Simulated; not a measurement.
# Lattice dynamics of YN (P6_3/mmc), part 2 of 2

Wanted: phonon frequencies of YN (P6_3/mmc) and what follows from them.

DFT PBEsol, scalar-relativistic, plane waves, PseudoDojo norm-conserving pseudopotentials.

So far. Step 3 (Tight relaxation): The forces vanish by symmetry and the pressure is -0.002 GPa, within the tolerances set. The cell now holds 16.77 Å³/atom. The relaxed cell has a = 3.990, c = 4.865 Å (conventional setting).

## 4. Zone-centre response

The zone centre is the only wavevector solved here; it holds the modes that light can see, as far as symmetry allows. The response to a homogeneous field gives the Born charges and the dielectric tensor, and its change with displacement the Raman tensors.

input.yaml reads:

```yaml
crystal:
  lattice:
    - [3.9896128847, 0.0, 0.0]
    - [-1.9948064423, 3.4551061094, 0.0]
    - [0.0, 0.0, 4.8653687482]
  atoms:
    - { symbol: "Y", position: [0.3333333333, 0.6666666667, 0.75] }
    - { symbol: "Y", position: [0.6666666667, 0.3333333333, 0.25] }
    - { symbol: "N", position: [0.3333333333, 0.6666666667, 0.25] }
    - { symbol: "N", position: [0.6666666667, 0.3333333333, 0.75] }
kpoints:
  mp_grid: { grid: [6, 6, 6] }
hamiltonian:
  xc: pbesol
  pseudopotentials: { kind: nc, accuracy: standard }
scf:
  occupations: { method: fixed }
output:
  eigenvalues: true
phonons:
  method: dfpt
  dielectric: true
  rigid_motions: translations
  raman: true
```

Run with:

```console
$ dft run input.yaml --threads 4 --pin off --max-ram 7168MiB --backend cpu --events-out ev --progress --plain --runs-dir out
```

Numbers of over 12 decimals in the logs are rounded to 6 here.

The program printed:

```text
Engine: dft, aarch64-unknown-linux-gnu
Pseudopotentials: kind: nc
Pseudopotential: Y, nc, valence charge 11, recommended cutoff 979.609905 eV (normal), Y.nc.paw (PseudoDojo's, or run here from an input of PseudoDojo's; its table is named by hamiltonian.pseudopotentials.accuracy)
Pseudopotential: N, nc, valence charge 5, recommended cutoff 1142.878222 eV (normal), N.nc.paw (PseudoDojo's, or run here from an input of PseudoDojo's; its table is named by hamiltonian.pseudopotentials.accuracy)
Functional definition: PBEsol
  exchange = pbesol_x
  correlation = pbesol_c
Crystal: 4 atoms, lattice volume = 67.067 Å³
Basis set: ecut = 1142.878222 eV, 5823 PW (Γ), exchange–correlation on 90×90×108 points (8 copies of the dense FFT grid, shifted against one another)
Bands: 20, of which v1, the nominal top of the filled ones, is band 16 counted from 1 (15 counted from 0)
Symmetry: 24 space group operations
k-points: 68 of 216 (irreducible under 2 space group operations, time reversal used)
Non-local potential: Y, projectors of the file, l = 0: 2, l = 1: 2, l = 2: 2
Non-local potential: N, projectors of the file, l = 0: 2, l = 1: 2
Initial density: superposition of atomic densities (chi_scale 0.1, normalization cell, long waves kept (reshape's long-wave potential 0.00 eV rms))
Initial wavefunctions: pseudopotential atomic-orbital guess
Functional: x = pbesol(κ = 0.804, μ = 0.123457), c = pbesol(β = 0.046)
SCF iter   1: F=—  HF=-2789.931212 eV  |F-HF|=—  |Δ(HF+E_count)|=         —  Δρ=5.94e-2  dr2=4.07e0  ethr=3.10e-3  ⟨swp⟩=4.6  Hψ=5735  notcnv=0  defer=104
preconditioner: auto → Resta (q_TF=auto, 2.412 Å⁻¹)  ε∞=3.3  [insulator: Δε(μ)=1.656 eV  Ē_g=15.750 eV  n_scr=20 (ndim 8)  ℏωp=24.0 eV  f_vac=0.000  ε∞_Penn≈3.3]
SCF iter   2: F=—  HF=-2789.088382 eV  |F-HF|=—  |Δ(HF+E_count)|=   8.43e-1  Δρ=3.59e-2  dr2=6.96e-1  ethr=3.10e-3  ⟨swp⟩=2.9  Hψ=2714  notcnv=0  defer=127
SCF iter   3: F=—  HF=-2788.955642 eV  |F-HF|=—  |Δ(HF+E_count)|=   1.33e-1  Δρ=1.48e-2  dr2=2.57e-1  ethr=2.17e-3  ⟨swp⟩=2.4  Hψ=1915  notcnv=0  defer=131
SCF iter   4: F=—  HF=-2788.896121 eV  |F-HF|=—  |Δ(HF+E_count)|=   5.95e-2  Δρ=2.47e-3  dr2=2.98e-3  ethr=8.03e-4  ⟨swp⟩=3.3  Hψ=2147  notcnv=0  defer=133
SCF iter   5: F=—  HF=-2788.897508 eV  |F-HF|=—  |Δ(HF+E_count)|=   1.39e-3  Δρ=4.26e-4  dr2=8.84e-5  ethr=9.31e-6  ⟨swp⟩=2.8  Hψ=2685  notcnv=0  defer=133
SCF iter   6: F=—  HF=-2788.897582 eV  |F-HF|=—  |Δ(HF+E_count)|=   7.33e-5  Δρ=5.90e-5  dr2=1.89e-6  ethr=2.76e-7  ⟨swp⟩=2.4  Hψ=2055  notcnv=0  defer=133
SCF iter   7: F=—  HF=-2788.897591 eV  |F-HF|=—  |Δ(HF+E_count)|=   9.61e-6  Δρ=9.85e-6  dr2=3.33e-8  ethr=5.90e-9  ⟨swp⟩=2.7  Hψ=2306  notcnv=0  defer=125
SCF iter   8: F=—  HF=-2788.897591 eV  |F-HF|=—  |Δ(HF+E_count)|=   7.27e-8  Δρ=1.01e-6  dr2=5.80e-10  ethr=1.04e-10  ⟨swp⟩=2.7  Hψ=2499  notcnv=0  defer=125
SCF iter   9: F=-2788.897591 eV  HF=-2788.897591 eV  |F-HF|=1.00e-11  |Δ(HF+E_count)|=  2.91e-10  Δρ=1.72e-7  dr2=1.78e-11  ethr=1.00e-12  ⟨swp⟩=13.9  Hψ=10104  notcnv=0
SCF 1 converged in 9 iterations: F = -2788.897591 eV  dr2 = 1.78e-11
DFPT response loops at Γ: preconditioner auto → Resta (q_TF=auto, 2.412 Å⁻¹)  ε∞=9.9 (no band partly filled); β = 1.00, the filter's whole step (`scf.mixing.beta` (0.50) is not read by the response loops at its default; to damp them type it under 1.00, their step now; it binds the ground state too); Broyden in place of MSR1
── the response to a field inside a basis, on 14×14×10 k-points: an SCF that follows is theirs, and a resumed run solves both again ──
Bands: 17, of which v1, the nominal top of the filled ones, is band 16 counted from 1 (15 counted from 0)
k-points: 280
[...]
Eigensolver: Dense (280 Hₖ)
[...]
SCF 1 converged in 5 iterations: F = -2788.891652 eV  dr2 = 1.60e-11
DFPT response loops at Γ: preconditioner auto → Resta (q_TF=auto, 2.412 Å⁻¹)  ε∞=9.0 (no band partly filled); β = 1.00, the filter's whole step (`scf.mixing.beta` (0.50) is not read by the response loops at its default; to damp them type it under 1.00, their step now; it binds the ground state too); Broyden in place of MSR1
DFPT response loops at Γ: mixed as the last ones told, above
```

The job ended after 58 min (4 threads of Arm Neoverse N1, shared host; peak memory 2.9 GiB).

The run was cut off at the time limit after its SCF cycle had converged; no result of it is taken.

The program's message: “Warning: RAYON_NUM_THREADS=4 ignore”

## 5. Modes at Γ

The zone centre is the only wavevector solved here; it holds the modes that light can see, as far as symmetry allows. No field response is asked.

input.yaml, as its differences from that of step 4:

```diff
@@ -21,4 +21 @@
   method: dfpt
-  dielectric: true
-  rigid_motions: translations
-  raman: true
```

The program printed:

```text
zone centre: on kpoints.mp_grid the ground state, and the responses unless they are solved on pairs of k-points, stand on 52 of the mesh's 216 k-points, reduced under 4 symmetry operations, with k and −k counted as one. Each operation leaves every solved displacement unchanged or reverses it
[...]
Crystal: 4 atoms, lattice volume = 67.067 Å³
[...]
k mesh reduced under 4 symmetry operations, with k and −k counted as one. Each operation leaves every solved displacement unchanged or reverses it
  ASR residual: 1.672e-4 → 0.000e0 eV/Å²; symmetrization residual: 1.485e-6 eV/Å²
  ASR residual per site (eV/Å²): 1.67e-4 1.67e-4 1.04e-4 1.04e-4
  Γ frequencies (cm⁻¹): 0.00 0.00 0.00 117.55 186.53 186.53 236.70 395.74 435.77 435.77 438.46 438.46
  non-analytic LO–TO correction: not included (Born effective charges unavailable; polar crystals: no LO–TO splitting at Γ)
[key lines of the parts left out:]
SCF converged after 9 iterations
Free energy (F): -2788.897591 eV
Fermi energy:    10.069927 eV
```

The job ended after 53 s (4 threads; peak memory 1.2 GiB; 3.4 min of CPU time).

Numbers from this step:

```yaml
sum_rule_residual_before_enforcement: 1.67e-4 eV/Å²
point_group: 6/mmm
highest_optical_mode_at_the_zone_centre_no_lo_to_term: 438.5 cm⁻¹
lowest_optical_zone_centre_mode: 117.5 cm⁻¹
```

Without the LO-TO term. Patterns of degenerate modes are one choice out of their space. The modes at Γ (shares of kinetic energy by element, %):

```
mode  frequency (cm⁻¹)  symmetry  Y %  N %
   1               0.0  acoustic   86   14
   2               0.0  acoustic   86   14
   3               0.0  acoustic   86   14
   4             117.5       A2u   14   86
   5             186.5       E2g   94    6
   6             186.5       E2g   94    6
   7             236.7       B1g   94    6
   8             395.7       B1g    6   94
   9             435.8       E1u   14   86
  10             435.8       E1u   14   86
  11             438.5       E2g    6   94
  12             438.5       E2g    6   94
```

Displacements in mode 4 (117.5 cm⁻¹), the largest set to 1:
```
Y1   0.00  0.00 -0.16
Y2   0.00  0.00 -0.16
N3   0.00  0.00  1.00
N4   0.00  0.00  1.00
```

Displacements in mode 6 (186.5 cm⁻¹), the largest set to 1:
```
Y1  -1.00  0.00  0.00
Y2   1.00  0.00  0.00
N3   0.61  0.00  0.00
N4  -0.61  0.00  0.00
```

Before it was imposed, the acoustic sum rule was missed by 1.7e-4 eV/Å². Small misses are needed for a sound result but don't prove that mesh and cutoff are converged. The lowest optical mode is real, 118 cm⁻¹.

## 6. Isotope substitution

An isotope changes the mass and not the force constants, so no new electronic calculation is needed; the shifts show which modes move this element.

The same force constants with the mass of N changed from 14.007 to 15.000 u (phonopy, no LO-TO term). Both lists are sorted by frequency; levels can cross, so a row need not hold one and the same mode. Modes under 3 cm⁻¹ are left out. Isotope shifts, by row:

```
    q  rank  natural mass (cm⁻¹)  changed mass (cm⁻¹)
0 0 0     4                117.5                114.1
0 0 0     5                186.5                186.2
0 0 0     6                186.5                186.2
0 0 0     7                236.7                236.2
0 0 0     8                395.7                383.2
0 0 0     9                435.8                423.1
0 0 0    10                435.8                423.1
0 0 0    11                438.5                424.6
0 0 0    12                438.5                424.6
```

A mode of this element alone would shift by -3.37 %. The highest zone-centre frequency without the field goes from 438.5 to 424.6 cm⁻¹ (-3.2 %). The product of the frequency ratios over all optical modes at Γ is 0.826; the product rule, (m/m′)^(3k/2) (M′/M)^(3/2) with k = 2 such atoms and M the mass of the cell, gives 0.826.

## 7. Results

- space group after relaxation (within 0.01 Å): P6_3/mmc
- volume per atom: 16.8 Å³
- gap on the k-mesh: 0.613 eV
- highest optical mode at the zone centre (no LO-TO term): 438 cm⁻¹
- lowest optical zone-centre mode: 118 cm⁻¹
- imaginary modes at Γ (the only wavevector solved): none

The structure is stable against zone-centre distortions, since no mode there is imaginary; runs at other wavevectors are not part of this account. Without the field, the optical modes at Γ span 118 to 438 cm⁻¹. The dispersion is not part of this account. The highest mode in this list at Γ, 438.5 cm⁻¹, is mostly motion of N (94 % of the kinetic energy). These are harmonic frequencies at zero temperature: anharmonic shifts, linewidths and thermal expansion are left out.

[Logs are printed without paths, hosts, clocks, repeated set-up lines and the standing remarks that a program may print on its own settings, such as how far it seeks lower states.]

[Hosts, paths, dates, database ids (printed as entryN), source tags and the programs' standing remarks are cut or masked in the printed files.]
